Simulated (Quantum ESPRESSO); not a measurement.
# Nd L₃ ELNES/XANES of NdO (Fm-3m) from DFT, part 3 of 4

Aim: the near-edge shape at the Nd L₃ edge of NdO (Fm-3m), and what the core hole does to it.

Quantum ESPRESSO 7.5; X-ray absorption near-edge structure, plane-wave PAW LDA, one-electron final states by a Lanczos continued fraction.

So far. Step 3 (Spectrum without a core hole, Nd atom 1): Main maxima below 30 eV (height): 4.6 eV (1.76), 16.7 eV (0.73) and 21.0 eV (0.72). At an L edge the dipole rule selects empty d (and weakly s) states on the absorber, and the strong line at the onset measures the empty part of its d band. Step 7 (Spectrum with XCH, Nd atom 1): Main maxima below 30 eV (height): 3.0 eV (2.05). 

### 8. Spectrum with XCH, other settings, Nd atom 1

Another set-up is tried: limit of Lanczos steps from 3000 to low.

xspectra.in

```
&input_xspectra
   calculation='xanes_dipole', edge='L3'
   prefix='x', outdir='tmp', xiabs=1, xe0=14.8245
   xonly_plot=.false., x_save_file='xanes.sav'
   xniter=60, xcheck_conv=20, xerror=0.005
   xcoordcrys=.false., xepsilon(1)=1, xepsilon(2)=0, xepsilon(3)=0
/
&plot
   xnepoint=501, xemin=-10, xemax=70, terminator=.true., cut_occ_states=.true.
   xgamma=0.4
/
&pseudos
   filecore='../Nd.wfc'
/
&cut_occ
   cut_desmooth=0.1, cut_stepl=0.05, cut_stepu=0.05, cut_ierror=1e-5
/
3 4 4 0 0 0
```

On the command line:

```console
$ OMP_NUM_THREADS=1 mpirun --oversubscribe --bind-to none -np 4 xspectra.x -nk 4 -in xspectra.in > xspectra.out
```

The program printed:

```text
     [... banner and references ...]
Reading input_file

     calculation: xanes_dipole

     xepsilon  [cartesian coordinates]:   1.000000   0.000000   0.000000

     xonly_plot: FALSE
        => complete calculation: Lanczos + spectrum plot

     filecore (core-wavefunction file): ../Nd.wfc

     main plot parameters:
        cut_occ_states: TRUE
        gamma_mode:  constant
        -> using xgamma [eV]:  0.40
        xemin [eV]: -10.00
        xemax [eV]:  70.00
        xnepoint:  501
        xe0 [eV]:  14.824500 (energy zero read in input file)

[...]
Results of STEP 1 successfully written in x_save_file
     x_save_file name:
     ->  xanes.sav
     x_save_file version:  2

     ... End STEP 1 ...

     ... Begin STEP 2 ...

     The spectrum is calculated using the following parameters:
        xe0 [eV]:   14.8245
        the occupied states are elimintate from the spectrum
        xemin [eV]: -10.00
        xemax [eV]:  70.00
        xnepoint:  501
        constant broadening parameter [eV]:    0.400
        Core level energy [eV]:  -6208.
         (from electron binding energy of neutral atoms in X-ray data booklet)

     Cross-section successfully written in xanes.dat

     ... End STEP 2 ...

                                END JOB XSpectra
```

It took 54 s on 4 MPI ranks of Arm Neoverse V2, shared host; peak memory 0.2 GiB.

No converged result was reached; the numbers in the log don't describe the system.

The fault put into the input: too few Lanczos steps.

The first core-hole run, which has the sound setting, is the one that is kept.

### 9. The atom with a core hole

The transition-state run needs a data set with half a core electron removed.

Nd.lda-spdn-kjpaw-2phch.ld1.in

```
&input
   title='Nd', zed=60., rel=1, iswitch=3, dft='PZ',
   config='1s2 2s2 2p5.5 3s2 3p6 3d10 4s2 4p6 4d10 5s2 5p6 4f3.0 5d1.5 6s1.5 6p0.5'
/
&inputp
   file_pseudopw='Nd.lda-spdn-kjpaw-2phch.UPF', author='',
   lpaw=.true.,
   pseudotype=3,
   lloc=-1,
   rcloc=2.0,
   which_augfun='PSQ',
   rmatch_augfun_nc=.true.,
   nlcc=.true.,
   new_core_ps=.true.,
   rcore=1.1,
   tm=.true.,
   zval=11.5,
   lgipaw_reconstruction=.true., use_paw_as_gipaw=.true.
/
6
5S  1  0  2.00  0.00  1.40  1.70  0.0
6S  2  0  1.50  0.00  1.40  1.70  0.0
5P  2  1  6.00  0.00  1.40  1.90  0.0
6P  3  1  0.50  0.00  1.40  1.90  0.0
5D  3  2  1.50  0.00  1.40  1.80  0.0
5D  3  2  0.00  2.00  1.40  1.80  0.0
```

On the command line:

```console
$ ld1.x < Nd.lda-spdn-kjpaw-2phch.ld1.in > Nd.lda-spdn-kjpaw-2phch.ld1.out
```

The program printed:

```text
     [... banner and references ...]
PAW data will be used for GIPAW calculation
     --------------------------- All-electron run ----------------------------

     Nd
     scalar relativistic calculation

     atomic number is 60.00
     dft =PZ   lsd =0 sic =0 latt =0  beta=0.20 tr2=1.0E-14
     Exchange-correlation= PZ
                           (   1   1   0   0   0   0   0)
     mesh =1257 r(mesh) = 100.04854 a.u. xmin = -7.00 dx = 0.01250
     1 Ry =  13.60569312 eV, c = 137.03599908

     n l     nl                  e(Ry)          e(Ha)          e(eV)
[...]
3 2     5D   1( 1.50)       -0.30204       -0.30202       -0.00002

     eps = 9.5E-17  iter =  6

     Etot =  -19002.046792 Ry,   -9501.023396 Ha, -258536.017355 eV
     Etotps =  -483.959484 Ry,    -241.979742 Ha,   -6584.604223 eV

     Ekin =     133.613247 Ry,      66.806624 Ha,    1817.900837 eV
     Encl =    -252.258355 Ry,    -126.129177 Ha,   -3432.149765 eV
     Ehrt =      57.618535 Ry,      28.809268 Ha,     783.940106 eV
     Ecxc =    -422.932911 Ry,    -211.466456 Ha,   -5754.295401 eV
     (Ecc =     -54.456464 Ry,     -27.228232 Ha,    -740.917936 eV)

     ---------------------- End of pseudopotential test ----------------------
```

It took 0.86 s on 1 MPI rank; peak memory 0.13 GiB.

### 10. Supercell with HCH, Nd atom 1

The holes are 6.2 Å apart. Half a hole is Slater's transition state, a compromise that weakens the attraction.

Changed against the first core-hole run: core hole from full to half.

scf.in

```
&control
   calculation='scf', prefix='x', pseudo_dir='../pp', outdir='tmp', tprnfor=.true.
/
&system
   ibrav=0, nat=12, ntyp=3, nbnd=63
   ecutwfc=47, ecutrho=360
   occupations='smearing', smearing='mv', degauss=0.015
   tot_charge=0.5
/
&electrons
   conv_thr=1.2e-07, electron_maxstep=120
   mixing_beta=0.5
/
ATOMIC_SPECIES
Nd0 1.0 Nd.lda-spdn-kjpaw-2phch.UPF
Nd 1.0 Nd.lda-spdn-kjpaw.UPF
O 1.0 O.lda-n-kjpaw.UPF
CELL_PARAMETERS angstrom
  2.52581700 5.05163400 2.52581700
  5.05163400 -2.52581700 -2.52581700
  -2.52581700 5.05163400 -2.52581700
ATOMIC_POSITIONS crystal
Nd0  0.00000000 0.00000000 0.00000000
Nd   0.50000000 0.33333333 0.16666667
Nd   0.00000000 0.66666667 0.33333333
Nd   0.00000000 0.33333333 0.66666667
Nd   0.50000000 0.66666667 0.83333333
Nd   0.50000000 0.00000000 0.50000000
O    0.75000000 0.00000000 0.75000000
O    0.25000000 0.33333333 0.91666667
O    0.75000000 0.66666667 0.08333333
O    0.75000000 0.33333333 0.41666667
O    0.25000000 0.66666667 0.58333333
O    0.25000000 0.00000000 0.25000000
K_POINTS automatic
5 5 5 0 0 0
```

On the command line:

```console
$ OMP_NUM_THREADS=1 mpirun --oversubscribe --bind-to none -np 4 pw.x -nk 4 -in scf.in > scf.out
```

The program printed:

```text
     [... banner and references ...]
[banner, memory and clock lines left out]
using ibrav=0 with symmetry is DISCOURAGED, use correct ibrav instead

     G-vector sticks info

     bravais-lattice index     =            0
     lattice parameter (alat)  =      11.6917  a.u.
     unit-cell volume          =    1304.9188 (a.u.)^3
     number of atoms/cell      =           12
     number of atomic types    =            3
     number of electrons       =       102.00
     number of Kohn-Sham states=           63
     kinetic-energy cutoff     =      47.0000  Ry
     charge density cutoff     =     360.0000  Ry
     scf convergence threshold =      1.2E-07
     mixing beta               =       0.5000
     number of iterations used =            8  plain     mixing
     Exchange-correlation= SLA  PZ   NOGX NOGC
                           (   1   1   0   0   0   0   0)

     celldm(1)=  11.691665  celldm(2)=   0.000000  celldm(3)=   0.000000
     celldm(4)=   0.000000  celldm(5)=   0.000000  celldm(6)=   0.000000

     crystal axes: (cart. coord. in units of alat)
               a(1) = (   0.408248   0.816497   0.408248 )
               a(2) = (   0.816497  -0.408248  -0.408248 )
               a(3) = (  -0.408248   0.816497  -0.408248 )

     reciprocal axes: (cart. coord. in units 2 pi/alat)
               b(1) = (  0.612372  0.612372  0.612372 )
               b(2) = (  0.816497 -0.000000 -0.816497 )
               b(3) = ( -0.204124  0.612372 -1.020621 )

     PseudoPot. #1 for Nd:     Pseudo is Projector augmented-wave + core cor, Zval = 11.5

     PseudoPot. #2 for Nd:     Pseudo is Projector augmented-wave + core cor, Zval = 11.0

[...]
End of self-consistent calculation

          k = 0.0000 0.0000 0.0000 (  7149 PWs)   bands (ev):

   -25.7815 -23.7441 -23.5633 -23.5436 -23.5420 -23.5181  -7.4440  -7.0747
    -7.0536  -6.4506  -6.4269  -6.1125  -5.6899  -5.6069  -5.2666  -5.0472
    -4.8343  -4.8027  -4.5995  -4.5874  -4.5634  -4.5293  -4.3303  -4.3164
    -4.3096  -3.1719  -3.1442  -3.0326  -2.9816  -2.3694   7.7294   8.5568
     8.5928   8.6116   8.6283   8.7035   8.7198   9.1264   9.1375   9.5249
     9.5583   9.6069   9.6405   9.8908   9.9766  10.1371  10.1375  10.1435
    14.5728  14.8379  15.0555  15.0895  15.0961  15.2146  15.5227  15.6278
    15.6279  15.7599  16.1357  16.6640  16.7850  17.4077  17.4078

     [... bands of 38 further k-points ...]

     the Fermi energy is    14.6571 ev

!    total energy              =   -3158.60883710 Ry
     total all-electron energy =   -116074.859684 Ry
     estimated scf accuracy    <       0.00000002 Ry
     smearing contrib. (-TS)   =       0.00053202 Ry
     internal energy E=F+TS    =   -3158.60936912 Ry

     The total energy is F=E-TS. E is the sum of the following terms:
     one-electron contribution =     -23.11674507 Ry
     hartree contribution      =      84.35674057 Ry
     xc contribution           =    -453.65935259 Ry
     ewald contribution        =    -548.86815190 Ry
     one-center paw contrib.   =   -2217.32186013 Ry

     convergence has been achieved in  16 iterations

     Forces acting on atoms (cartesian axes, Ry/au):

     atom    1 type  1   force =     0.00000000    0.00000000    0.00000000
     atom    2 type  2   force =    -0.00256719    0.00000000    0.00256719
     atom    3 type  2   force =     0.00023425   -0.00000000   -0.00023425
[...]
atom   11 type  3   force =     0.00022236   -0.00016538    0.00074576
     atom   12 type  3   force =     0.00046352    0.00098498    0.00046352

     Total force =     0.005649     Total SCF correction =     0.000024

     XML data file, charge density, pseudopotentials, collected wavefunctions
```

The job ended after 3.3 min (4 MPI ranks; peak memory 0.35 GiB).

Energy with the hole: -1579278.920 eV, cores included.

### 11. Spectrum with HCH, Nd atom 1

Changed against the first core-hole run: core hole from full to half.

xspectra.in

```
&input_xspectra
   calculation='xanes_dipole', edge='L3'
   prefix='x', outdir='tmp', xiabs=1, xe0=14.6571
   xonly_plot=.false., x_save_file='xanes.sav'
   xniter=3000, xcheck_conv=20, xerror=0.005
   xcoordcrys=.false., xepsilon(1)=1, xepsilon(2)=0, xepsilon(3)=0
/
&plot
   xnepoint=501, xemin=-10, xemax=70, terminator=.true., cut_occ_states=.true.
   xgamma=0.4
/
&pseudos
   filecore='../Nd.wfc'
/
&cut_occ
   cut_desmooth=0.1, cut_stepl=0.05, cut_stepu=0.05, cut_ierror=1e-5
/
4 5 5 0 0 0
```

On the command line:

```console
$ OMP_NUM_THREADS=1 mpirun --oversubscribe --bind-to none -np 4 xspectra.x -nk 4 -in xspectra.in > xspectra.out
```

The program printed:

```text
     [... banner and references ...]
Reading input_file

     calculation: xanes_dipole

     xepsilon  [cartesian coordinates]:   1.000000   0.000000   0.000000

     xonly_plot: FALSE
        => complete calculation: Lanczos + spectrum plot

     filecore (core-wavefunction file): ../Nd.wfc

     main plot parameters:
        cut_occ_states: TRUE
        gamma_mode:  constant
        -> using xgamma [eV]:  0.40
        xemin [eV]: -10.00
        xemax [eV]:  70.00
        xnepoint:  501
        xe0 [eV]:  14.657100 (energy zero read in input file)

[...]
! k-point #     2:  (-0.0408,  0.1225, -0.2041),  0.0200,   1
        |-------------------------------------------------------------
        |   Norm of the initial Lanczos vector: 0.68880908E-02
[...]
|   Estimated error at iter    580:   0.00851256
        |   Estimated error at iter    600:   0.00634689
        !   => CONVERGED at iter    620 with error=  0.00390821
        |-------------------------------------------------------------
     [... 87 further k-points ...]
        ! k-point #    15:  ( 0.1633,  0.4899, -1.1431),  0.0200,   1
        |-------------------------------------------------------------
```

Run time: 13 min. Hardware: 4 MPI ranks; peak memory 0.2 GiB.

The run was cut off at its time limit.

The time allowed ran out, so this step gives no result.

### 12. Reference energy of the supercell

The cell and mesh change for the next run, so it gets a reference energy of its own.

scf.in

```
&control
   calculation='scf', prefix='x', pseudo_dir='../pp', outdir='tmp', tprnfor=.true.
/
&system
   ibrav=0, nat=6, ntyp=2, nbnd=32
   ecutwfc=47, ecutrho=360
   occupations='smearing', smearing='mv', degauss=0.015
/
&electrons
   conv_thr=6.0e-08, electron_maxstep=120
   mixing_beta=0.5
/
ATOMIC_SPECIES
Nd 1.0 Nd.lda-spdn-kjpaw.UPF
O 1.0 O.lda-n-kjpaw.UPF
CELL_PARAMETERS angstrom
  0.00000000 -2.52581700 -2.52581700
  0.00000000 -2.52581700 2.52581700
  -7.57745100 0.00000000 2.52581700
ATOMIC_POSITIONS crystal
Nd   0.00000000 0.00000000 0.00000000
Nd   0.66666667 0.33333333 0.33333333
Nd   0.33333333 0.66666667 0.66666667
O    0.83333333 0.16666667 0.66666667
O    0.50000000 0.50000000 0.00000000
O    0.16666667 0.83333333 0.33333333
K_POINTS automatic
7 7 7 0 0 0
```

On the command line:

```console
$ OMP_NUM_THREADS=1 mpirun --oversubscribe --bind-to none -np 4 pw.x -nk 4 -in scf.in > scf.out
```

The program printed:

```text
     [... banner and references ...]
[banner, memory and clock lines left out]
Found identity + ( -0.3333  0.3333  0.3333) symmetry
     This is a supercell, fractional translations are disabled
     using ibrav=0 with symmetry is DISCOURAGED, use correct ibrav instead

     G-vector sticks info

     bravais-lattice index     =            0
     lattice parameter (alat)  =       6.7502  a.u.
     unit-cell volume          =     652.4594 (a.u.)^3
[...]
atom    3 type  1   force =    -0.00002727   -0.00000000    0.00000000
     atom    4 type  2   force =     0.00000107    0.00000000    0.00000000
     atom    5 type  2   force =     0.00000000   -0.00000000    0.00000000
     atom    6 type  2   force =    -0.00000107   -0.00000000    0.00000000

     Total force =     0.000039     Total SCF correction =     0.000092
     SCF correction compared to forces is large: reduce conv_thr to get better values

     XML data file, charge density, pseudopotentials, collected wavefunctions
[key lines of the parts left out:]
!    total energy              =   -1579.51225328 Ry
the Fermi energy is    14.7451 ev
convergence has been achieved in  12 iterations
```

Elapsed: 25 s, on 4 MPI ranks; peak memory 0.16 GiB; 1.7 min of CPU time.

### 13. Supercell with XCH, Nd atom 1

A smaller cell brings the holes closer; here they are 3.6 Å apart.

Changed against the first core-hole run: supercell atoms from 12 to 6.

scf.in: that of step 12 with these lines changed.

```diff
@@ -4,3 +4,3 @@
 &system
-   ibrav=0, nat=6, ntyp=2, nbnd=32
+   ibrav=0, nat=6, ntyp=3, nbnd=32
    ecutwfc=47, ecutrho=360
@@ -13,2 +13,3 @@
 ATOMIC_SPECIES
+Nd0 1.0 Nd.lda-spdn-kjpaw-2pch.UPF
 Nd 1.0 Nd.lda-spdn-kjpaw.UPF
@@ -20,3 +21,3 @@
 ATOMIC_POSITIONS crystal
-Nd   0.00000000 0.00000000 0.00000000
+Nd0  0.00000000 0.00000000 0.00000000
 Nd   0.66666667 0.33333333 0.33333333
```

The program printed:

```text
     [... banner and references ...]
[banner, memory and clock lines left out]
using ibrav=0 with symmetry is DISCOURAGED, use correct ibrav instead

     G-vector sticks info

     bravais-lattice index     =            0
     lattice parameter (alat)  =       6.7502  a.u.
     unit-cell volume          =     652.4594 (a.u.)^3
     number of atoms/cell      =            6
     number of atomic types    =            3
[...]
atom    2 type  2   force =     0.02995116    0.00000000    0.00000000
     atom    3 type  2   force =    -0.02995116   -0.00000000    0.00000000
     atom    4 type  3   force =     0.00422670    0.00000000    0.00000000
     atom    5 type  3   force =     0.00000000    0.00000000    0.00000000
     atom    6 type  3   force =    -0.00422670   -0.00000000    0.00000000

     Total force =     0.042777     Total SCF correction =     0.000028

     XML data file, charge density, pseudopotentials, collected wavefunctions
[key lines of the parts left out:]
!    total energy              =   -1578.08765532 Ry
the Fermi energy is    14.9141 ev
convergence has been achieved in  12 iterations
```

It took 27 s on 4 MPI ranks; peak memory 0.17 GiB.

### 14. Spectrum with XCH, Nd atom 1

Changed against the first core-hole run: supercell atoms from 12 to 6.

xspectra.in: that of step 11 with these lines changed.

```diff
@@ -2,3 +2,3 @@
    calculation='xanes_dipole', edge='L3'
-   prefix='x', outdir='tmp', xiabs=1, xe0=14.6571
+   prefix='x', outdir='tmp', xiabs=1, xe0=14.9141
    xonly_plot=.false., x_save_file='xanes.sav'
@@ -17,2 +17,2 @@
 /
-4 5 5 0 0 0
+7 7 7 0 0 0
```

On the command line:

```console
$ OMP_NUM_THREADS=1 mpirun --oversubscribe --bind-to none -np 4 xspectra.x -nk 4 -in xspectra.in > xspectra.out
```

The program printed:

```text
     [... banner and references ...]
Reading input_file

     calculation: xanes_dipole

     xepsilon  [cartesian coordinates]:   1.000000   0.000000   0.000000

     xonly_plot: FALSE
        => complete calculation: Lanczos + spectrum plot

     filecore (core-wavefunction file): ../Nd.wfc

     main plot parameters:
        cut_occ_states: TRUE
        gamma_mode:  constant
        -> using xgamma [eV]:  0.40
        xemin [eV]: -10.00
        xemax [eV]:  70.00
        xnepoint:  501
        xe0 [eV]:  14.914100 (energy zero read in input file)

[...]
|-------------------------------------------------------------
        |   Norm of the initial Lanczos vector: 0.68443960E-02
[...]
!   => CONVERGED at iter    420 with error=  0.00141179
        |-------------------------------------------------------------
     [... 197 further k-points ...]
        ! k-point #    28:  (-0.3030, -0.3030,  0.3030),  0.0058,   1
        |-------------------------------------------------------------
        |   Norm of the initial Lanczos vector: 0.68444333E-02
[...]
|   Estimated error at iter    320:   0.02257364
        |   Estimated error at iter    340:   0.05485151
```

Wall time 8 min (4 MPI ranks); peak memory 0.05 GiB.

The run was cut off at its time limit.

The time allowed ran out, so this step gives no result.

### 15. Supercell without a hole, the energy reference

The cell, mesh and cutoff change for the next run, so it gets a reference energy of its own.

scf.in

```
&control
   calculation='scf', prefix='x', pseudo_dir='../pp', outdir='tmp', tprnfor=.true.
/
&system
   ibrav=0, nat=12, ntyp=2, nbnd=63
   ecutwfc=35, ecutrho=250
   occupations='smearing', smearing='mv', degauss=0.015
/
&electrons
   conv_thr=1.2e-07, electron_maxstep=120
   mixing_beta=0.5
/
ATOMIC_SPECIES
Nd 1.0 Nd.lda-spdn-kjpaw.UPF
O 1.0 O.lda-n-kjpaw.UPF
CELL_PARAMETERS angstrom
  2.52581700 5.05163400 2.52581700
  5.05163400 -2.52581700 -2.52581700
  -2.52581700 5.05163400 -2.52581700
ATOMIC_POSITIONS crystal
Nd   0.00000000 0.00000000 0.00000000
Nd   0.50000000 0.33333333 0.16666667
Nd   0.00000000 0.66666667 0.33333333
Nd   0.00000000 0.33333333 0.66666667
Nd   0.50000000 0.66666667 0.83333333
Nd   0.50000000 0.00000000 0.50000000
O    0.75000000 0.00000000 0.75000000
O    0.25000000 0.33333333 0.91666667
O    0.75000000 0.66666667 0.08333333
O    0.75000000 0.33333333 0.41666667
O    0.25000000 0.66666667 0.58333333
O    0.25000000 0.00000000 0.25000000
K_POINTS automatic
5 5 5 0 0 0
```

On the command line:

```console
$ OMP_NUM_THREADS=1 mpirun --oversubscribe --bind-to none -np 4 pw.x -nk 4 -in scf.in > scf.out
```

The program printed:

```text
     [... banner and references ...]
[banner, memory and clock lines left out]
Found identity + (  0.5000  0.3333  0.1667) symmetry
     This is a supercell, fractional translations are disabled
     using ibrav=0 with symmetry is DISCOURAGED, use correct ibrav instead

     G-vector sticks info

     bravais-lattice index     =            0
     lattice parameter (alat)  =      11.6917  a.u.
     unit-cell volume          =    1304.9188 (a.u.)^3
[...]
atom    3 type  1   force =     0.00000014   -0.00000000   -0.00000014
[...]
atom   11 type  2   force =    -0.00000116    0.00000081    0.00000118
     atom   12 type  2   force =     0.00000060   -0.00000048    0.00000060

     Total force =     0.000004     Total SCF correction =     0.000017
     SCF correction compared to forces is large: reduce conv_thr to get better values

     XML data file, charge density, pseudopotentials, collected wavefunctions
[key lines of the parts left out:]
!    total energy              =   -3158.91071446 Ry
the Fermi energy is    14.6588 ev
convergence has been achieved in  14 iterations
```

The job ended after 97 s (4 MPI ranks; peak memory 0.22 GiB; 6.4 min of CPU time).

[end of part 3 of 4]

[Banner, clock and machine lines of the logs are left out without a mark of their own.]

[Logs are printed without paths, hosts, clocks, repeated set-up lines and the standing remarks that a program may print on its own settings, such as how far it seeks lower states.]

[Hosts, paths, dates, database ids (printed as entryN), source tags and the programs' standing remarks are cut or masked in the printed files.]

[Lists of maxima count a maximum above −3 eV only where it reaches 4 % of the highest in the window and stands out from its surroundings by 2 % of it (1.5 % where it reaches 55 %); shoulders and weaker maxima are passed over, and of the rest the first, up to two pre-edge ones and the few strongest are named.]
